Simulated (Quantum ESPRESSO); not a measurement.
# CaSe (Fm-3m): a volume series of phonon spectra, part 4 of 8

Aim: how the vibrations of CaSe shift with volume, and the expansion that follows.

What experiment has found for this phase:
- heat capacity C_P per formula unit 48.1 J/mol/K near room temperature (given in “High-Throughput Prediction of Finite-Temperature Properties using the Quasi-Harmonic Approximation”, 2016, arXiv:1603.06924)

Quantum ESPRESSO 7.5; DFT LDA, scalar-relativistic, plane waves, GBRV ultrasoft pseudopotentials.

So far. Step 3 (Relaxation): After the last step pw.x solved the final cell once more on a basis chosen for it, which moves the energy without moving the atoms. Step 4 (Self-consistent run): On a basis chosen for the relaxed cell the pressure is -0.005 GPa, small enough for phonons.

The database entry behind the starting cell differs from later determinations by our own check (0.1 to 0.3 % short, probably kX units), so it need not match the best structure at ambient conditions.

### Step 5. Zone-centre response

In a polar crystal the Born charges and ε∞ give the long-range dipole term that a finite supercell misses. They are those of this k-mesh and were not tested on a denser one; where the gap is small they converge slowly, and the LO modes with them.

ph.in reads:

```
phonons
 &inputph
    prefix='x',
    outdir='./tmp',
    fildyn='x.dyn',
    tr2_ph=1.0d-18,
    epsil=.true.,
 /
0.000000000 0.000000000 0.000000000
```

scf.in reads:

```
 &control
    calculation='scf',
    prefix='x',
    outdir='./tmp',
    pseudo_dir='./pseudo',
    tprnfor=.true.,
    tstress=.true.,
 /
 &system
    ibrav=0,
    nat=2,
    ntyp=2,
    ecutwfc=40.0,
    ecutrho=240.0,
    occupations='fixed',
    nbnd=10,
 /
 &electrons
    conv_thr=1.0d-12,
    mixing_beta=0.7,
    electron_maxstep=100,
 /
ATOMIC_SPECIES
 Ca     40.0780  Ca.upf
 Se     78.9710  Se.upf
CELL_PARAMETERS angstrom
     0.000000000    2.895907020    2.895907020
     2.895907020    0.000000000    2.895907020
     2.895907020    2.895907020    0.000000000
ATOMIC_POSITIONS crystal
 Ca     0.000000000   0.000000000   0.000000000
 Se     0.500000000   0.500000000   0.500000000
K_POINTS automatic
 6 6 6 0 0 0
```

Command:

```sh
OMP_NUM_THREADS=1 mpirun -n 8 ph.x -nk 8 -in ph.in > ph.out
```

The program printed:

```text
[banner, memory and clock lines left out]
Program PHONON v.7.5

     ./tmp/x.save/

     IMPORTANT: XC functional enforced from input :
     Exchange-correlation= PZ
                           (   1   1   0   0   0   0   0)
     Any further DFT definition will be discarded
     Please, verify this is what you really want

     G-vector sticks info

     Reading collected, re-writing distributed wavefunctions in ./tmp/

     Number and degeneracy of irreps per q-point
       N         xq(1)         xq(2)         xq(3)   N irreps
       1   0.000000000   0.000000000   0.000000000       2
        3   3

     Calculation of q =    0.0000000   0.0000000   0.0000000

     phonons

     bravais-lattice index     =            0
     lattice parameter (alat)  =       7.7392  a.u.
     unit-cell volume          =     327.7785 (a.u.)^3
     number of atoms/cell      =            2
     number of atomic types    =            2
     kinetic-energy cut-off    =      40.0000  Ry
     charge density cut-off    =     240.0000  Ry
     convergence threshold     =      1.0E-18
     beta                      =       0.7000
     number of iterations used =            4
     Exchange-correlation= PZ
                           (   1   1   0   0   0   0   0)

     celldm(1)=    7.73924  celldm(2)=    0.00000  celldm(3)=    0.00000
     celldm(4)=    0.00000  celldm(5)=    0.00000  celldm(6)=    0.00000

     crystal axes: (cart. coord. in units of alat)
               a(1) = (  0.0000  0.7071  0.7071 )
               a(2) = (  0.7071  0.0000  0.7071 )
               a(3) = (  0.7071  0.7071  0.0000 )

     reciprocal axes: (cart. coord. in units 2 pi/alat)
               b(1) = ( -0.7071  0.7071  0.7071 )
               b(2) = (  0.7071 -0.7071  0.7071 )
               b(3) = (  0.7071  0.7071 -0.7071 )

     Atoms inside the unit cell:

     Cartesian axes

     site n.  atom      mass           positions (alat units)
        1  Ca     40.0780   tau(    1) = (    0.00000    0.00000    0.00000  )
        2  Se     78.9710   tau(    2) = (    0.70711    0.70711    0.70711  )

     Computing dynamical matrix for
                    q = (   0.0000000   0.0000000   0.0000000 )

     49 Sym.Ops. (with q -> -q+G )

     G cutoff =  364.1233  (  20539 G-vectors)     FFT grid: ( 40, 40, 40)
     G cutoff =  242.7489  (  11191 G-vectors)  smooth grid: ( 32, 32, 32)
     number of k points=    16
                       cart. coord. in units 2pi/alat
        k(    1) = (   0.0000000   0.0000000   0.0000000), wk =   0.0092593
        k(    2) = (   0.1178511   0.1178511  -0.1178511), wk =   0.0740741
        k(    3) = (   0.2357023   0.2357023  -0.2357023), wk =   0.0740741
        k(    4) = (  -0.3535534  -0.3535534   0.3535534), wk =   0.0370370
        k(    5) = (   0.2357023   0.0000000  -0.0000000), wk =   0.0555556
        k(    6) = (   0.3535534   0.1178511  -0.1178511), wk =   0.2222222
        k(    7) = (  -0.2357023  -0.4714045   0.4714045), wk =   0.2222222
        k(    8) = (  -0.1178511  -0.3535534   0.3535534), wk =   0.2222222
        k(    9) = (   0.0000000  -0.2357023   0.2357023), wk =   0.1111111
        k(   10) = (   0.4714045   0.0000000  -0.0000000), wk =   0.0555556
        k(   11) = (  -0.1178511  -0.5892557   0.5892557), wk =   0.2222222
        k(   12) = (  -0.0000000  -0.4714045   0.4714045), wk =   0.1111111
        k(   13) = (  -0.7071068   0.0000000   0.0000000), wk =   0.0277778
        k(   14) = (  -0.2357023  -0.4714045   0.7071068), wk =   0.2222222
        k(   15) = (  -0.1178511  -0.3535534   0.5892557), wk =   0.2222222
        k(   16) = (  -0.7071068   0.2357023   0.0000000), wk =   0.1111111

     PseudoPot. # 1 for Ca read from file:
     ./pseudo/Ca.upf
     Pseudo is Ultrasoft + core correction, Zval = 10.0
     Using radial grid of  845 points,  6 beta functions with:
                l(1) =   0
                l(2) =   0
                l(3) =   1
                l(4) =   1
                l(5) =   2
                l(6) =   2
     Q(r) pseudized with  8 coefficients,  rinner =    1.500   1.500   1.500
                                                       1.500   1.500

     PseudoPot. # 2 for Se read from file:
     ./pseudo/Se.upf
     Pseudo is Ultrasoft + core correction, Zval =  6.0
     Using radial grid of  877 points,  6 beta functions with:
                l(1) =   0
                l(2) =   0
                l(3) =   1
                l(4) =   1
                l(5) =   2
                l(6) =   2
     Q(r) pseudized with  8 coefficients,  rinner =    1.300   1.300   1.300
                                                       1.300   1.300

     Mode symmetry, O_h (m-3m)  point group:

     Electric field:
     Dielectric constant
     Born effective charges as d Force / d E

     Atomic displacements:
     There are    2 irreducible representations

     Representation     1      3 modes -  To be done

     Representation     2      3 modes -  To be done

     Alpha used in Ewald sum =   2.4000

     Electric Fields Calculation

      thresh= 1.000E-02 alpha_mix =  0.700 |ddv_scf|^2 =  2.606E-07

      thresh= 5.105E-05 alpha_mix =  0.700 |ddv_scf|^2 =  1.808E-08

      thresh= 1.345E-05 alpha_mix =  0.700 |ddv_scf|^2 =  1.637E-10

      thresh= 1.279E-06 alpha_mix =  0.700 |ddv_scf|^2 =  1.780E-11

      thresh= 4.219E-07 alpha_mix =  0.700 |ddv_scf|^2 =  1.990E-13

      thresh= 4.461E-08 alpha_mix =  0.700 |ddv_scf|^2 =  1.082E-15

      thresh= 3.289E-09 alpha_mix =  0.700 |ddv_scf|^2 =  3.195E-17

      thresh= 5.653E-10 alpha_mix =  0.700 |ddv_scf|^2 =  5.330E-20

     End of electric fields calculation

          Dielectric constant in cartesian axis

          (       6.236061407      -0.000000000      -0.000000000 )
          (      -0.000000000       6.236061407      -0.000000000 )
          (      -0.000000000      -0.000000000       6.236061407 )

          Effective charges (d Force / dE) in cartesian axis without acoustic sum rule applied (asr)

           atom    1  Ca    Mean Z*:        2.37225
      Ex  (        2.37225        0.00000        0.00000 )
      Ey  (       -0.00000        2.37225        0.00000 )
      Ez  (        0.00000        0.00000        2.37225 )
           atom    2  Se    Mean Z*:       -2.41295
      Ex  (       -2.41295        0.00000        0.00000 )
      Ey  (        0.00000       -2.41295       -0.00000 )
      Ez  (        0.00000       -0.00000       -2.41295 )

          Effective charges Sum: Mean:       -0.04071
             -0.04071        0.00000        0.00000
              0.00000       -0.04071        0.00000
              0.00000        0.00000       -0.04071

          Effective charges (d Force / dE) in cartesian axis with asr applied:
           atom    1  Ca    Mean Z*:        2.39260
      E*x (        2.39260       -0.00000       -0.00000 )
      E*y (       -0.00000        2.39260        0.00000 )
      E*z (        0.00000        0.00000        2.39260 )
           atom    2  Se    Mean Z*:       -2.39260
      E*x (       -2.39260        0.00000        0.00000 )
      E*y (        0.00000       -2.39260       -0.00000 )
      E*z (       -0.00000       -0.00000       -2.39260 )

     Representation #   1 modes #   1   2   3

     Self-consistent Calculation

      thresh= 1.000E-02 alpha_mix =  0.700 |ddv_scf|^2 =  9.765E-08

      thresh= 3.125E-05 alpha_mix =  0.700 |ddv_scf|^2 =  8.047E-09

      thresh= 8.970E-06 alpha_mix =  0.700 |ddv_scf|^2 =  5.057E-10

      thresh= 2.249E-06 alpha_mix =  0.700 |ddv_scf|^2 =  1.057E-11

      thresh= 3.251E-07 alpha_mix =  0.700 |ddv_scf|^2 =  2.404E-13

      thresh= 4.903E-08 alpha_mix =  0.700 |ddv_scf|^2 =  1.285E-15

      thresh= 3.585E-09 alpha_mix =  0.700 |ddv_scf|^2 =  5.478E-17

      thresh= 7.401E-10 alpha_mix =  0.700 |ddv_scf|^2 =  9.905E-20

     End of self-consistent calculation

     Convergence has been achieved

     Representation #   2 modes #   4   5   6

     Self-consistent Calculation

      thresh= 1.000E-02 alpha_mix =  0.700 |ddv_scf|^2 =  1.207E-06

      thresh= 1.099E-04 alpha_mix =  0.700 |ddv_scf|^2 =  1.852E-07

      thresh= 4.304E-05 alpha_mix =  0.700 |ddv_scf|^2 =  6.039E-10

      thresh= 2.458E-06 alpha_mix =  0.700 |ddv_scf|^2 =  2.409E-11

      thresh= 4.908E-07 alpha_mix =  0.700 |ddv_scf|^2 =  2.265E-13

      thresh= 4.759E-08 alpha_mix =  0.700 |ddv_scf|^2 =  4.442E-16

      thresh= 2.108E-09 alpha_mix =  0.700 |ddv_scf|^2 =  2.044E-17

      thresh= 4.521E-10 alpha_mix =  0.700 |ddv_scf|^2 =  2.449E-20

     End of self-consistent calculation

     Convergence has been achieved

     Number of q in the star =    1
     List of q in the star:
          1   0.000000000   0.000000000   0.000000000

          Dielectric constant in cartesian axis

          (       6.236061407      -0.000000000      -0.000000000 )
          (      -0.000000000       6.236061407      -0.000000000 )
          (      -0.000000000      -0.000000000       6.236061407 )

          Effective charges (d Force / dE) in cartesian axis without acoustic sum rule applied (asr)

           atom    1  Ca    Mean Z*:        2.37225
      Ex  (        2.37225        0.00000        0.00000 )
      Ey  (       -0.00000        2.37225        0.00000 )
      Ez  (        0.00000        0.00000        2.37225 )
           atom    2  Se    Mean Z*:       -2.41295
      Ex  (       -2.41295        0.00000        0.00000 )
      Ey  (        0.00000       -2.41295       -0.00000 )
      Ez  (        0.00000       -0.00000       -2.41295 )

          Effective charges Sum: Mean:       -0.04071
             -0.04071        0.00000        0.00000
              0.00000       -0.04071        0.00000
              0.00000        0.00000       -0.04071

          Effective charges (d Force / dE) in cartesian axis with asr applied:
           atom    1  Ca    Mean Z*:        2.39260
      E*x (        2.39260       -0.00000       -0.00000 )
      E*y (       -0.00000        2.39260        0.00000 )
      E*z (        0.00000        0.00000        2.39260 )
           atom    2  Se    Mean Z*:       -2.39260
      E*x (       -2.39260        0.00000        0.00000 )
      E*y (        0.00000       -2.39260       -0.00000 )
      E*z (       -0.00000       -0.00000       -2.39260 )

     Diagonalizing the dynamical matrix

     q = (    0.000000000   0.000000000   0.000000000 )

 **************************************************************************
     freq (    1) =      -0.247631 [THz] =      -8.260066 [cm-1]
     freq (    2) =      -0.247631 [THz] =      -8.260066 [cm-1]
     freq (    3) =      -0.247631 [THz] =      -8.260066 [cm-1]
     freq (    4) =       5.727573 [THz] =     191.051258 [cm-1]
     freq (    5) =       5.727573 [THz] =     191.051258 [cm-1]
     freq (    6) =       5.727573 [THz] =     191.051258 [cm-1]
 **************************************************************************

     Mode symmetry, O_h (m-3m)  point group:

     freq (   1-   3) =         -8.3  [cm-1]   --> T_1u G_15  G_4- I
     freq (   4-   6) =        191.1  [cm-1]   --> T_1u G_15  G_4- I
```

The job ended after 29 s (8 MPI ranks of Arm Neoverse V1, shared host).

This step gave:

```yaml
gamma_frequencies: -8.26, -8.26, -8.26, 191.1, 191.1, 191.1 cm⁻¹ (negative: imaginary)
gamma_symmetry: T_1u G_15 G_4- I, T_1u G_15 G_4- I, T_1u G_15 G_4- I, T_1u G_15 G_4- I, T_1u G_15 G_4- I, T_1u G_15 G_4- I
```

ε∞:

```
6.24 0.00 0.00
0.00 6.24 0.00
0.00 0.00 6.24
```

Born charge (rows field, columns displacement), before the sum rule (e), principal values of the symmetric part by kind of site:

```csv
atom,atoms with these values,low,middle,high,mean
Ca1,1,2.37,2.37,2.37,2.37
Se2,1,-2.41,-2.41,-2.41,-2.41
```

In full for Ca1:

```
2.37 0.00 0.00
0.00 2.37 0.00
0.00 0.00 2.37
```

The Born charges sum to zero within 0.041 e; the rest is removed before use. Acoustic frequencies in this log differ from zero by the error of the sum rule, which ph.x does not impose.

[end of part 4 of 8]

[Logs are printed without paths, hosts, clocks, repeated set-up lines and the standing remarks that a program may print on its own settings, such as how far it seeks lower states.]

[Hosts, paths, dates, database ids (printed as entryN), source tags and the programs' standing remarks are cut or masked in the printed files.]

[A step with changed settings may run another functional than the one named; its input shows which.]

[Of the runs on displaced cells, only some may be shown.]
